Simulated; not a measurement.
# Magnetocrystalline anisotropy of EuFe2P2

Wanted: the anisotropy energy of EuFe2P2 on more than one mesh.

Calculated with an electronic-structure code; PBEsol with U = 6 eV on Eu f; plane-wave spin-polarised DFT, collinear, default PAW files, self-consistent single point.

Report form: the programs' logs are mostly left out.

## 1. Starting point

It takes space group I4/mmm (No. 139, tetragonal). Conventional cell: a = 3.776 Å, b = 3.776 Å, c = 10.802 Å, α = 90.00°, β = 90.00°, γ = 90.00°. Nearest to Eu lie 10 P at 3.13 to 3.77 Å and 8 Fe at 3.30 Å and 4 Eu at 3.78 Å. Nearest to Fe lie 4 P at 2.17 Å and 4 Fe at 2.67 Å and 4 Eu at 3.30 Å. Nearest to P lie 4 Fe at 2.17 Å and 5 Eu at 3.13 to 3.77 Å and 9 P at 3.26 to 3.78 Å. Farther neighbours are not listed.

Structure file:

```cif
data_structure
_symmetry_space_group_name_H-M 'P 1'
_symmetry_Int_Tables_number 1
_cell_length_a 6.0251
_cell_length_b 6.0251
_cell_length_c 6.0251
_cell_angle_alpha 143.477
_cell_angle_beta 143.477
_cell_angle_gamma 52.610
_cell_volume 77.01
loop_
_atom_site_label
_atom_site_type_symbol
_atom_site_fract_x
_atom_site_fract_y
_atom_site_fract_z
_atom_site_occupancy
Eu1 Eu 0.00000 0.00000 0.00000 1
Fe2 Fe 0.75000 0.25000 0.50000 1
Fe3 Fe 0.25000 0.75000 0.50000 1
P4 P 0.65069 0.65069 0.00000 1
P5 P 0.34931 0.34931 0.00000 1
```

## 2. The magnetic state

The anisotropy is taken about the ferromagnetic state from the start «ferro +++», the lowest with moments of 4 typed orders that finished (1 did not); other orders were not tried. Wavevectors q are in fractions of the reciprocal vectors of the smallest cell of the crystal, not of the conventional one.

The input, input.yaml:

```yaml
crystal:
  lattice:
    - [-1.8879861626, 1.8879861626, 5.4011464988]
    - [1.8879861626, -1.8879861626, 5.4011464988]
    - [1.8879861626, 1.8879861626, -5.4011464988]
  atoms:
    - { symbol: Eu, position: [0.0, 0.0, 0.0], spin: 7.0 }
    - { symbol: Fe, position: [0.75, 0.25, 0.5], spin: 2.8 }
    - { symbol: Fe, position: [0.25, 0.75, 0.5], spin: 2.8 }
    - { symbol: P, position: [0.65069117, 0.65069117, 0.0] }
    - { symbol: P, position: [0.34930883, 0.34930883, 0.0] }
magnetization:
  spin_polarized: true
kpoints:
  mp_grid: { grid: [14, 14, 14] }
hamiltonian:
  xc: pbesol
  hubbard: { sites: [{ species: Eu, l: f, u_eff: 6.0 }] }
scf:
  occupations: { method: fermi_dirac, width: 0.15 }
  lower_state_search: "off"
checkpoint:
  write: ground.run
  compress: false
  write_wavefunctions: false
  write_every: 100000
```

Launch:

```bash
> dft run input.yaml --threads 4 --pin off --max-ram 8192MiB --backend cpu --events-out ev --progress --plain --runs-dir out
```

Elapsed: 71 s, on 4 threads of Arm Neoverse V1, shared host; peak memory 1.5 GiB.

Site moment by atom:

```
atom  site moment (μB)
 Eu1              6.87
 Fe2             -0.04
 Fe3             -0.04
  P4             -0.02
  P5             -0.02
```

## 3. Anisotropy on a 10×10×10 mesh

Without spin–orbit coupling the computed energy does not depend on the moments' direction. This run adds it in second variation and turns the moments along several directions.

input.yaml, the sections that differ from step 2:

```yaml
crystal:
  lattice:
    - [-1.8879861626, 1.8879861626, 5.4011464988]
    - [1.8879861626, -1.8879861626, 5.4011464988]
    - [1.8879861626, 1.8879861626, -5.4011464988]
  atoms:
    - { symbol: Eu, position: [0.0, 0.0, 0.0], spin: 6.9 }
    - { symbol: Fe, position: [0.75, 0.25, 0.5] }
    - { symbol: Fe, position: [0.25, 0.75, 0.5] }
    - { symbol: P, position: [0.65069117, 0.65069117, 0.0] }
    - { symbol: P, position: [0.34930883, 0.34930883, 0.0] }
output:
  eigenstates:
    nscf_kmesh: { grid: [10, 10, 10] }
    top_band: c90
    magnetocrystalline_anisotropy: {}
checkpoint:
  read: ground.run
# magnetization, kpoints, hamiltonian, scf: as in step 2
```

The job ended after 90 s (4 threads; peak memory 1.5 GiB).

This step gave:

| Item | Value |
| --- | --- |
| free energy | -19046.8724 eV |
| magnetization | 6.975 μB |
| symmetry operations | 16 |
| final state | ferromagnetic |
| electrons in the Hubbard shells | 6.946 electrons |
| kernel scale | 1.006 |
| Goldstone residual | 0.007402 |
| uniaxial constants K1, K2 | 0.1539, 0.05027 meV |
| K1, K2 by tetrahedra | 0.1847, 0.07017 meV |

Force theorem, second variation; meV a cell from the first direction. Anisotropy, by row:

```
      x       y       z  energy (meV)  energy tetrahedra (meV)  beyond first order (meV)  spread (meV)  spread tetrahedra (meV)  on atom Eu1 (meV)  on atom Fe2 (meV)  on atom Fe3 (meV)  on atom P4 (meV)  on atom P5 (meV)
      0       0       1             0                        0                    0.1265             0                        0                  0                  0                  0                 0                 0
-0.7071  0.7071       0        0.1963                   0.2472                    0.1157       0.03107                   0.1705             0.1506          -0.001735          -0.001735          0.006119          0.006119
     -1       0       0         0.212                   0.2626                    0.1143       0.02707                   0.1683             0.1738          -0.001382          -0.001382          0.005935          0.005935
   -0.5     0.5  0.7071       0.08755                    0.108                    0.1078       0.01573                  0.08786            0.05895           -5.27e-4           -5.27e-4          0.003115          0.003115
```

Energies count from the first direction. The columns «spread» are the scatter between sub-meshes. A cell here is the cell of the run, with 5 atoms. «Beyond first order» is the run's estimate of what its approximation leaves out. The last columns give the parts found on single atoms, which need not add up to the whole.

The directions spread over 0.212 meV a cell, the easiest of those tried, (0.00, 0.00, 1.00), lying 0° from the conventional c axis. The largest of the run's measures of uncertainty (scatter between sub-meshes where computed, gap between the sums, terms beyond first order) is 0.171 meV.

## 4. Anisotropy on a 20×20×20 mesh

Differences of this size are sensitive to the sampling, so the pass is repeated on another mesh.

Changes to input.yaml since step 3:

```diff
@@ -23,3 +23,3 @@
   eigenstates:
-    nscf_kmesh: { grid: [10, 10, 10] }
+    nscf_kmesh: { grid: [20, 20, 20] }
     top_band: c90
```

Elapsed: 4.9 min, on 4 threads; peak memory 3.4 GiB.

Numbers from this step:

```
free energy                     : -19046.8724 eV
magnetization                   : 6.975 μB
symmetry operations             : 16
final state                     : ferromagnetic
electrons in the Hubbard shells : 6.946 electrons
kernel scale                    : 1.006
Goldstone residual              : 0.007410
uniaxial constants K1, K2       : 0.1534, 0.05019 meV
K1, K2 by tetrahedra            : 0.1834, 0.04690 meV
```

Force theorem, second variation; meV a cell from the first direction. Anisotropy, by row:

```
      x       y       z  energy (meV)  energy tetrahedra (meV)  beyond first order (meV)  spread (meV)  spread tetrahedra (meV)  on atom Eu1 (meV)  on atom Fe2 (meV)  on atom Fe3 (meV)  on atom P4 (meV)  on atom P5 (meV)
      0       0       1             0                        0                    0.1266             0                        0                  0                  0                  0                 0                 0
-0.7071  0.7071       0        0.1958                   0.2231                    0.1157       9.41e-4                  0.04158             0.1501          -0.001746          -0.001746          0.006125          0.006125
     -1       0       0        0.2115                   0.2375                    0.1143       0.00119                  0.04406             0.1732           -0.00139           -0.00139          0.005941          0.005941
   -0.5     0.5  0.7071        0.0873                   0.1016                    0.1078       5.40e-4                  0.02066            0.05871           -5.34e-4           -5.34e-4          0.003118          0.003118
```

The directions spread over 0.211 meV a cell, the easiest of those tried, (0.00, 0.00, 1.00), lying 0° from the conventional c axis. The largest of the run's measures of uncertainty (scatter between sub-meshes where computed, gap between the sums, terms beyond first order) is 0.127 meV.

## 5. Convergence

```
    mesh  range of energies (meV a cell)  easiest, from c (°)     time
10×10×10                           0.212                    0     90 s
20×20×20                           0.211                    0  4.9 min
```

## 6. Outcome

- spread of the directions' energies: 0.211 meV a cell
- largest measure of uncertainty: 0.127 meV

What this shows: The easy direction is not determined: the directions spread over 0.211 meV a cell, while its error estimate, its scatter between sub-meshes or the gap between its two sums reaches 0.127 meV. Between the last two meshes the direction of the smeared sum stays and the size goes from 0.212 to 0.211 meV.

To bear in mind: The dipole–dipole energy is not included. The cell is a computed entry of a database, at its computed volume; whether it is the phase that this substance takes at low temperature was not checked, so the results belong to this structure alone. The program's own search for lower states was off in the run that this rests on. The 4f shell is half filled, so it carries no orbital moment to first order.

[Logs and program files are shortened in this print: banners, set-up blocks, solver, clock and traceback lines can be left out without a mark of their own.]

[Logs are printed without paths, hosts, clocks, repeated set-up lines and the standing remarks that a program may print on its own settings, such as how far it seeks lower states.]

[Hosts, paths, dates, database ids (printed as entryN), source tags and the programs' standing remarks are cut or masked in the printed files.]

[Where a cell is said to come from a database of computed structures, the database is the Materials Project.]
